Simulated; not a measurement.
# V_Ge (0) in a 48-atom cell of ThGeO4 (I4_1/amd), part 2 of 2

How does the lattice of ThGeO4 (I4_1/amd) respond to V_Ge at charge 0, and which states lie at the filling edge? The model is a cell of 48 host atoms with 1 Ge taken out.

Plane-wave PAW DFT, PBEsol; relaxation and single points of a defect supercell.

So far: Starting point; Geometry, PBEsol.

### Step 3. Single point

Level of this step: plane-wave PAW DFT, PBEsol; single point of a neutral defect supercell on the structure relaxed with PBEsol.

Defect states can disperse in a cell of this size, so the energy is taken again at a 2×2×2 shifted mesh, on the relaxed structure. This run also reports how far each state near the gap is spread.

The sampling is now a 2×2×2 shifted mesh.

Contents of q0.point/input.yaml:

```yaml
crystal:
  checkpoint: "../q0.relax_smeared.run"
  host: checkpoint
basis:
  ecutwfc: 420
  xc_grid: 2
hamiltonian:
  xc: pbesol
kpoints:
  mp_grid: { grid: [2, 2, 2], shift: [0.5, 0.5, 0.5] }
scf:
  occupations: { method: fermi_dirac, width: 0.01 }
  max_iter: 60
output:
  forces: true
  eigenvalues: true
  charged_corrections:
    epsilon: [3.93, 3.93, 4.27]
    static_epsilon: [14.55, 14.55, 13.71]
    defect_position: [0.5, 0.5, 0.5]
  eigenstates: { localisation: true }
  populations: true
  band_densities: [{ bands: [v1, v1] }, { bands: [c1, c1] }]
  write_density: true
  write_potential: true
  volumetric_format: npy
checkpoint:
  read: "../q0.relax_smeared.run"
  write: "../q0.point.run"
  compress: false
  write_wavefunctions: false
  write_every: 100000
```

Command:

```sh
dft run input.yaml --threads 4 --pin off --max-ram 7536MiB --backend cpu --events-out ev --progress --plain --runs-dir out
```

Numbers of over 12 decimals in the logs are rounded to 6 here.

Log:

```text
[...]
crystal.checkpoint: the structure is that of <dir>, a `relax` run, at its step 6: its result, under pbesol at a charge of 0 e; 47 atoms read, 0 with a starting moment; crystal.structure_sha256 for this input is
Th: projections on atomic orbitals take those of the free atom [Xe 4f14 5d10] 5f0 6s2 6p6 6d2 7s2, of charge +0.00 (hamiltonian.pseudopotentials.projection_atoms); [...]
[...]
Crystal: 47 atoms, lattice volume = 684.155 Å³
Basis set: ecut = 420 eV, 13357 PW (Γ), exchange–correlation on 144×144×144 points (8 copies of the dense FFT grid, shifted against one another)
Bands: 240, of which v1, the nominal top of the filled ones, is band 193 counted from 1 (192 counted from 0)
Symmetry: 1 space group operations
[...]
k-points: 4 of 8 (time reversal used)
[...]
Stability of the state it starts from, as read at its close in the unpolarized treatment: not read negative (Ritz values of 1 − χ₀K, real part plus size of imaginary part, from 1.1 to 1.1, by its mixing steps under no symmetry)
[...]
iter 1 solved again at ethr=3.85e-5 eV; its pass at ethr=3.10e-3 eV (dr2=1.48e-1 eV) is discarded
[...]
SCF iter   9: F=-152212.160209 eV  HF=-152212.160209 eV  |F-HF|=2.41e-8  |Δ(HF+E_count)|=   2.17e-8  Δρ=2.12e-6  dr2=2.93e-8  ethr=2.59e-11  ⟨swp⟩=14.8  Hψ=6948  notcnv=0
SCF 1 converged in 9 iterations: F = -152212.160209 eV  dr2 = 2.93e-8
[...]
SCF converged after 9 iterations
Free energy (F): -152212.160209 eV
[...]
Internal energy: -152212.159047 eV  (E = F + TS)
E sigma→0 (E₀):  -152212.159628 eV
Entropy (-TS):   -0.001162 eV (-0.025 meV/atom)
Fermi energy:    7.156356 eV
[...]
--- Forces (eV/Å), atoms counted from 1 ---
  atom   1  Th    -0.00650094     0.00387196     0.00009703
  atom   2  Th     0.00434051     0.00695635     0.08654096
  [... 1 atom left out ...]
  atom   4  Th    -0.00397451    -0.00854595    -0.09150681
  [... 13 atoms left out ...]
  atom  18  O      0.01031111     0.00588966    -0.09435157
  [... 1 atom left out ...]
  atom  20  O     -0.01769969     0.00099875    -0.06753739
  [... 4 atoms left out ...]
  atom  25  O      0.00847208    -0.00355336    -0.06728668
  [... 3 atoms left out ...]
  atom  29  O     -0.01241866    -0.00636456    -0.09624349
  [... 3 atoms left out ...]
  atom  33  O      0.00959267     0.01541751     0.09817471
  [... 5 atoms left out ...]
  atom  39  O      0.00513208    -0.00865536     0.06362372
  [... 2 atoms left out ...]
  atom  42  O     -0.00183707     0.01782336     0.06626397
  [... 3 atoms left out ...]
  atom  46  O     -0.00696581    -0.00989068     0.09655626
  [... 1 atom left out ...]
  max |Σ_I F_I| component: 5.61e-5 eV/Å
--- Band table (eV) ---
[...]
[... further k-points left out ...]
--- Löwdin populations: 47 sites ---
  site symbol       q [e]
     0     Th     10.8207
     1     Th     10.8486
  [... 1 atom left out ...]
     3     Th     10.8488
  [... 13 atoms left out ...]
    17      O      6.3329
  [... 1 atom left out ...]
    19      O      6.5709
  [... 4 atoms left out ...]
    24      O      6.5712
  [... 3 atoms left out ...]
    28      O      6.3331
  [... 3 atoms left out ...]
    32      O      6.3332
  [... 5 atoms left out ...]
    38      O      6.5712
  [... 2 atoms left out ...]
    41      O      6.5707
  [... 3 atoms left out ...]
    45      O      6.3328
  [... 1 atom left out ...]
  spilling = 0.003866 (of n_electrons = 386.000000)
--- Band densities, each state counted as filled ---
  window                                       electrons  max residual (eV)  cut levels
  bands: [v1, v1]                               2.000000             1.8e-9           0
  bands: [c1, c1]                               2.000000             1.7e-6           0
```

Wall time 63 s (4 threads of Arm Neoverse V1, shared host); peak memory 3.2 GiB; 4 min of CPU time.

In the SCF lines HF is the Harris–Foulkes energy and dr2 the Hartree energy of the density residual, in eV; the loop may stop once dr2 is under the threshold and the program's other checks hold. Hψ counts applications of the Hamiltonian.

Under PBEsol at a 2×2×2 shifted mesh the largest force component on this structure is 0.10 eV/Å.

States next to the filling edge at the first k-point, on the run's own zero (eigenstates.tsv). The participation number counts the atoms that a state is spread over, of 47; bands count from 0.

```
spin  band  energy (eV)  occupation  participation  largest share on  share
both   187        6.851        2.00           27.5               O35   0.06
both   188        6.965        2.00           25.8               O33   0.08
both   189        6.997        2.00           25.1               O29   0.08
both   190        7.038        2.00           21.8               O46   0.10
both   191        7.042        2.00           13.8               O29   0.15
both   192        7.111        1.98           15.8               O46   0.12
both   193        7.210        0.01           16.6               O33   0.11
both   194        7.242        0.00           15.4               O46   0.12
both   195       11.512        0.00           42.3              Ge13   0.05
both   196       12.140        0.00           28.0              Ge13   0.08
both   197       12.295        0.00           18.7               Th3   0.14
```

Under PBEsol at the first k-point of a 2×2×2 shifted mesh, the highest filled state is spread over 16 of 47 atoms, and the lowest empty one, 0.10 eV above it, is spread over 17 of 47 atoms.

Löwdin populations of the atoms near the centre, and their excess over far atoms of the same element, which can also hold differences between inequivalent host sites (the log counts sites from 0):

```csv
atom,distance from the centre (Å),electrons,excess
O46,1.91,6.333,-0.264
O29,1.92,6.333,-0.264
O18,1.92,6.333,-0.264
O33,1.92,6.333,-0.264
Th4,3.19,10.849,0.028
Th2,3.19,10.849,0.028
O25,3.64,6.571,-0.026
O42,3.65,6.571,-0.026
```

Smooth density of the highest filled band in the ac plane at fractional y = 0.500, through the centre, with atoms of Th and O within 0.45 Å of it.

Ten steps, logarithmic in the rise over the least value, from '_' (0.00 Å⁻³) to '@' (0.16 Å⁻³), each cell a mean:
```
______________..::::....::......____::::--++==::______
__......________..::......::..______..::::==++--..____
..::--::..________......________________..::----..____
__::====::..____________________......______......____
__..::--::..____________________..::::..______________
______....______________________..::::::..____________
__________________________________........____________
__________....________________________________________
________..::--::..____________________________________
________::==****==..__________________________________
________..--##@@%%--________________________..________
________....==%%@@**..______________________....______
________......++@@@@++::______________________--==::__
______..::::__--**##**--..____....::::..______::++==::
________..::....::====::..____::--++++++--..____::--::
______......______......______::++##%%%%**--..______..
____..::--==::________________..==%%@@@@@@++--..______
______::==**==..________________::++%%%%##**--..______
______..--++==::________________..::========--..______
________..::::::....________________....::::..________
______________......______________________....________
__________________________....____________..::..______
______________________......::..____________......____
______________....____..........____....::::..________
```
Columns run along a (9.7 Å), rows up along c (10.2 Å). Atoms in or near the plane, at fractional coordinates: Th at (0.50, 0.00), O at (0.12, 0.88), O at (0.30, 0.51), O at (0.70, 0.30).

Smooth density of the lowest empty band in the ac plane at fractional y = 0.500, through the centre, with atoms of Th and O within 0.45 Å of it.

Values in Å⁻³, 13 rows by 16 columns, each cell a mean:
```
0.01 0.01 0.00 0.00 0.00 0.00 0.00 0.00 0.00 0.00 0.00 0.00 0.00 0.00 0.00 0.00
0.01 0.02 0.00 0.00 0.00 0.00 0.00 0.00 0.00 0.00 0.00 0.00 0.00 0.00 0.00 0.00
0.00 0.00 0.01 0.01 0.00 0.00 0.00 0.00 0.00 0.00 0.00 0.00 0.00 0.00 0.00 0.00
0.00 0.00 0.00 0.00 0.00 0.00 0.00 0.00 0.00 0.00 0.00 0.00 0.00 0.00 0.00 0.00
0.00 0.00 0.00 0.00 0.00 0.00 0.00 0.00 0.00 0.00 0.00 0.00 0.00 0.00 0.00 0.00
0.00 0.00 0.00 0.02 0.05 0.07 0.01 0.00 0.00 0.00 0.00 0.00 0.00 0.00 0.00 0.00
0.00 0.00 0.00 0.04 0.23 0.19 0.03 0.00 0.00 0.00 0.00 0.00 0.00 0.01 0.02 0.01
0.00 0.00 0.01 0.01 0.02 0.02 0.00 0.00 0.00 0.01 0.03 0.01 0.00 0.00 0.01 0.01
0.00 0.00 0.00 0.00 0.00 0.00 0.00 0.00 0.00 0.01 0.14 0.14 0.01 0.00 0.00 0.00
0.00 0.00 0.00 0.00 0.00 0.00 0.00 0.00 0.00 0.00 0.01 0.20 0.09 0.01 0.00 0.00
0.00 0.00 0.00 0.00 0.00 0.00 0.00 0.00 0.00 0.00 0.00 0.01 0.02 0.00 0.00 0.00
0.00 0.00 0.00 0.00 0.00 0.00 0.00 0.00 0.00 0.00 0.00 0.00 0.00 0.01 0.00 0.00
0.00 0.00 0.00 0.00 0.00 0.00 0.00 0.00 0.00 0.00 0.00 0.00 0.00 0.00 0.00 0.00
```
Columns run along a (9.7 Å), rows up along c (10.2 Å). Atoms in or near the plane, at fractional coordinates: Th at (0.50, 0.00), O at (0.12, 0.88), O at (0.30, 0.51), O at (0.70, 0.30).

Electrostatic potential energy in the ac plane at fractional y = 0.500, through the centre, with atoms of Th and O within 0.45 Å of it. With pseudopotentials it is smooth inside the atoms' cores, unlike the true potential.

Ten even steps from '0' (-37 eV) to '9' (16 eV), each cell a mean:
```
888778999874000016874588788
876677899987410016886578888
963367889999864356899889999
984247889999988778899999999
998668899999999989999999999
999999999999999999999999999
999999999999999999999999999
999999999999999999998889999
999999999999999999998878899
988999889999999999998777889
888888523799999999999877788
876677500289999999999864588
875446741169999999999973258
886424677689999999999997458
987644578999999997789999889
998876678999999983137999999
999987788999999995002899999
999986578999999998412799999
999997458999999999876788999
999999778888899999887667899
999999998876678999886545789
999999998751125789987533578
899999998740000378988643468
888889999850000047887776667
```
Columns run along a (9.7 Å; values clipped at the 3rd and 97th percentile), rows up along c (10.2 Å). Atoms in or near the plane, at fractional coordinates: Th at (0.50, 0.00), O at (0.12, 0.88), O at (0.30, 0.51), O at (0.70, 0.30).

### Step 4. A variation

The first relaxation is repeated from another random start, with a change in its input.

Contents of q0.try1/input.yaml:

```yaml
crystal:
  lattice:
    - [0.0, 7.23753662, 6.53044721]
    - [7.23753662, 0.0, 6.53044721]
    - [7.23753662, 7.23753662, 0.0]
  atoms:
    - { symbol: Th, position: [0.0, 0.0, 0.5] }
    - { symbol: Th, position: [0.25, 0.25, 0.75] }
[... 1 atom line left out ...]
    - { symbol: Th, position: [0.75, 0.75, 0.25] }
[... 13 atom lines left out ...]
    - { symbol: O, position: [0.50179468, 0.31917169, 0.68082831] }
[... 1 atom line left out ...]
    - { symbol: O, position: [0.12679468, 0.44417169, 0.87320532] }
[... 4 atom lines left out ...]
    - { symbol: O, position: [0.44417169, 0.12679468, 0.55582831] }
[... 3 atom lines left out ...]
    - { symbol: O, position: [0.31917169, 0.50179468, 0.49820532] }
[... 3 atom lines left out ...]
    - { symbol: O, position: [0.49820532, 0.68082831, 0.50179468] }
[... 2 atom lines left out ...]
    - { symbol: O, position: [0.12320532, 0.80582831, 0.69417169] }
[... 2 atom lines left out ...]
    - { symbol: O, position: [0.87320532, 0.55582831, 0.44417169] }
[... 1 atom line left out ...]
    - { symbol: O, position: [0.30582831, 0.62320532, 0.87679468] }
    - { symbol: O, position: [0.55582831, 0.87320532, 0.12679468] }
[... 3 atom lines left out ...]
    - { symbol: O, position: [0.68082831, 0.49820532, 0.31917169] }
    - { symbol: O, position: [0.93082831, 0.74820532, 0.56917169] }
  host:
    repeats: [1, 1, 1]
    atoms:
      - { symbol: Th, position: [0.0, 0.0, 0.5] }
      - { symbol: Th, position: [0.25, 0.25, 0.75] }
      # ... 46 more atoms of the perfect host
basis:
  ecutwfc: 420
  xc_grid: 2
hamiltonian:
  xc: pbesol
kpoints:
  mp_grid: { grid: [1, 1, 1] }
scf:
  occupations: { method: fermi_dirac, width: 0.01 }
  max_iter: 60
output:
  forces: true
  charged_corrections:
    epsilon: [3.93, 3.93, 4.27]
    static_epsilon: [14.55, 14.55, 13.71]
    defect_position: [0.5, 0.5, 0.5]
relax:
  f_tol: 0.05
  max_steps: 40
  random_displacement: { amplitude: 0.05, seed: 2065 }
```

Log:

```text
[...]
Crystal: 47 atoms, lattice volume = 684.155 Å³
Basis set: ecut = 420 eV, 13357 PW (Γ), exchange–correlation on 144×144×144 points (8 copies of the dense FFT grid, shifted against one another)
Bands: 240, of which v1, the nominal top of the filled ones, is band 193 counted from 1 (192 counted from 0)
Symmetry: 1 space group operations
k-points: 1
[...]
SCF iter   1: F=—  HF=-152210.937427 eV  |F-HF|=—  |Δ(HF+E_count)|=         —  Δρ=2.43e-2  dr2=3.32e0  ethr=1.77e-3  ⟨swp⟩=7.0  Hψ=888  notcnv=0  defer=34
[...]
SCF iter  30: F=-152210.278420 eV  HF=-152210.278449 eV  |F-HF|=2.90e-5  |Δ(HF+E_count)|=   5.97e-7  Δρ=9.65e-5  dr2=4.00e-5  ethr=1.62e-8  ⟨swp⟩=2.0  Hψ=530  notcnv=0
SCF 1 converged in 30 iterations: F = -152210.278420 eV  dr2 = 4.00e-5
[...]
relax step   1: F+E_penalty+E_count = -152210.27842015 eV  Δ(F+E_penalty+E_count) = +0.000e0 eV  max|allowed force component| = 2.761e0 eV/Å  Δτ_max = 0.0000 Å  (30 SCF iters, dr2 threshold 6.25e-5 eV, accepted)
[...]
relax step   2: F+E_penalty+E_count = -152211.93019558 eV  Δ(F+E_penalty+E_count) = -1.652e0 eV  max|allowed force component| = 1.251e0 eV/Å  Δτ_max = 0.1938 Å  (14 SCF iters, dr2 threshold 1.00e-4 eV, accepted)
[...]
relax step   5: F+E_penalty+E_count = -152212.45221092 eV  Δ(F+E_penalty+E_count) = -5.886e-3 eV  max|allowed force component| = 3.386e-2 eV/Å  Δτ_max = 0.0154 Å  (11 SCF iters, accepted)
NSCF: frozen V_eff on 1 k-points
[...]
SCF converged after 11 iterations
Free energy (F): -152212.452211 eV
[...]
[... 13 atoms left out ...]
  atom  18  O      0.00086938    -0.00916756    -0.00443731
  [... 1 atom left out ...]
  atom  20  O      0.00889505     0.00002880    -0.00730253
  [... 4 atoms left out ...]
  atom  25  O     -0.00738352     0.00043550    -0.00709168
  [... 3 atoms left out ...]
  atom  29  O      0.00081372     0.01030724    -0.00166876
  [... 3 atoms left out ...]
  atom  33  O     -0.01083258    -0.00065936    -0.00392130
  [... 5 atoms left out ...]
  atom  39  O     -0.00020122     0.00555122     0.00608052
  [... 2 atoms left out ...]
  atom  42  O      0.00132341    -0.00850320     0.00426746
  [... 3 atoms left out ...]
  atom  46  O      0.00694601    -0.00009493    -0.00190469
  [... 1 atom left out ...]
  max |Σ_I F_I| component: 1.67e-4 eV/Å
--- Band table (eV) ---
[...]
--- Relaxed structure (5 steps of the walk, 5 accepted, 0 SCFs on fresh bases) ---
  F+E_penalty+E_count = -152212.45221092 eV   max|allowed force component| = 3.386e-2 eV/Å
  atoms:
    - { symbol: Th, position: [0.000293, 9.984890241725091e-5, 0.499662] }
    - { symbol: Th, position: [0.255990, 0.256035, 0.743841] }
    [... 1 atom left out ...]
    - { symbol: Th, position: [0.744273, 0.744285, 0.255639] }
    [... 13 atoms left out ...]
    - { symbol: O, position: [0.495417, 0.302858, 0.696886] }
    [... 1 atom left out ...]
    - { symbol: O, position: [0.124385, 0.444563, 0.875531] }
    [... 4 atoms left out ...]
    - { symbol: O, position: [0.444646, 0.124332, 0.555309] }
    [... 3 atoms left out ...]
    - { symbol: O, position: [0.302902, 0.495260, 0.504488] }
    [... 3 atoms left out ...]
    - { symbol: O, position: [0.505118, 0.697510, 0.494845] }
    [... 5 atoms left out ...]
    - { symbol: O, position: [0.876059, 0.555703, 0.444113] }
    [... 2 atoms left out ...]
    - { symbol: O, position: [0.555889, 0.875968, 0.123722] }
    [... 3 atoms left out ...]
    - { symbol: O, position: [0.697460, 0.505086, 0.302458] }
    [... 1 atom left out ...]
[key lines of the parts left out:]
Fermi energy:    7.256195 eV
```

It took 40 s on 4 threads; peak memory 0.94 GiB.

What was changed: loose forces. The energy moves by 0.4 meV alone, so this change doesn't matter here.

From the caveats of place-levels on the PBEsol run of this state at a 2×2×2 shifted mesh, each cut to its opening words:

- charge 0: its alignment with the host at atomic sites is doubtful: the cell is too small to show whether the defect's potential has decayed: take a larger one

### Step 5. What came out

| Quantity | Value |
| --- | --- |
| charge | 0 |
| total moment | none, the run has no spin polarisation |
| energy over the lowest state of this charge, uncorrected | 0.19 eV |
| energy gained in the first finished relaxation of this state as set up | 1.94 eV, from the randomly displaced start |
| largest displacement from the ideal sites | 0.17 Å |
| atoms nearest to the centre | O 1.91, O 1.92, O 1.92, O 1.92, Th 3.19, Th 3.19 Å |
| highest filled state at the first k-point | spread over 16 of 47 atoms |
| lowest empty state at the first k-point | 0.10 eV above it, spread over 17 of 47 atoms |

At charge 0 the cell relaxes by 1.94 eV from its start (a figure that depends in part on that start) in its first finished relaxation; after the last one (PBEsol) atoms stand up to 0.17 Å from the ideal sites; at the first k-point the highest filled state is spread over 16 of 47 atoms and the lowest empty one lies 0.10 eV above it. place-levels (PBEsol) holds charge 0 at 2 μB (lowest) and 0 μB (0.19 eV over the lowest), and puts (0/−1) at 0.07 eV above the valence top, with a gap of 3.90 eV. Another run of this charge, with another spin or start, lies 0.19 eV lower under PBEsol at a 2×2×2 shifted mesh, a margin that sampling or further relaxation can turn. The energy fell by 1.942 eV from the randomly displaced start; against the sites as typed, O18 ends farthest off, by 0.17 Å, once the mean shift is taken out. Fixed occupations did not converge here, and a width of 0.01 eV did. What this leaves open: PBEsol makes the gap too small and tends to spread out bound carriers; spin–orbit coupling, which can matter with heavy atoms, is left out.

[Logs are printed without paths, hosts, clocks, repeated set-up lines and the standing remarks that a program may print on its own settings, such as how far it seeks lower states.]

[Hosts, paths, dates, database ids (printed as entryN), source tags and the programs' standing remarks are cut or masked in the printed files.]

[A defect's name tells the site on which it was built; relaxed atoms can leave that site.]

[For some hosts the program warned that the k-mesh of the response run may be too coarse for force constants and the static dielectric constant; such warnings are not shown here.]
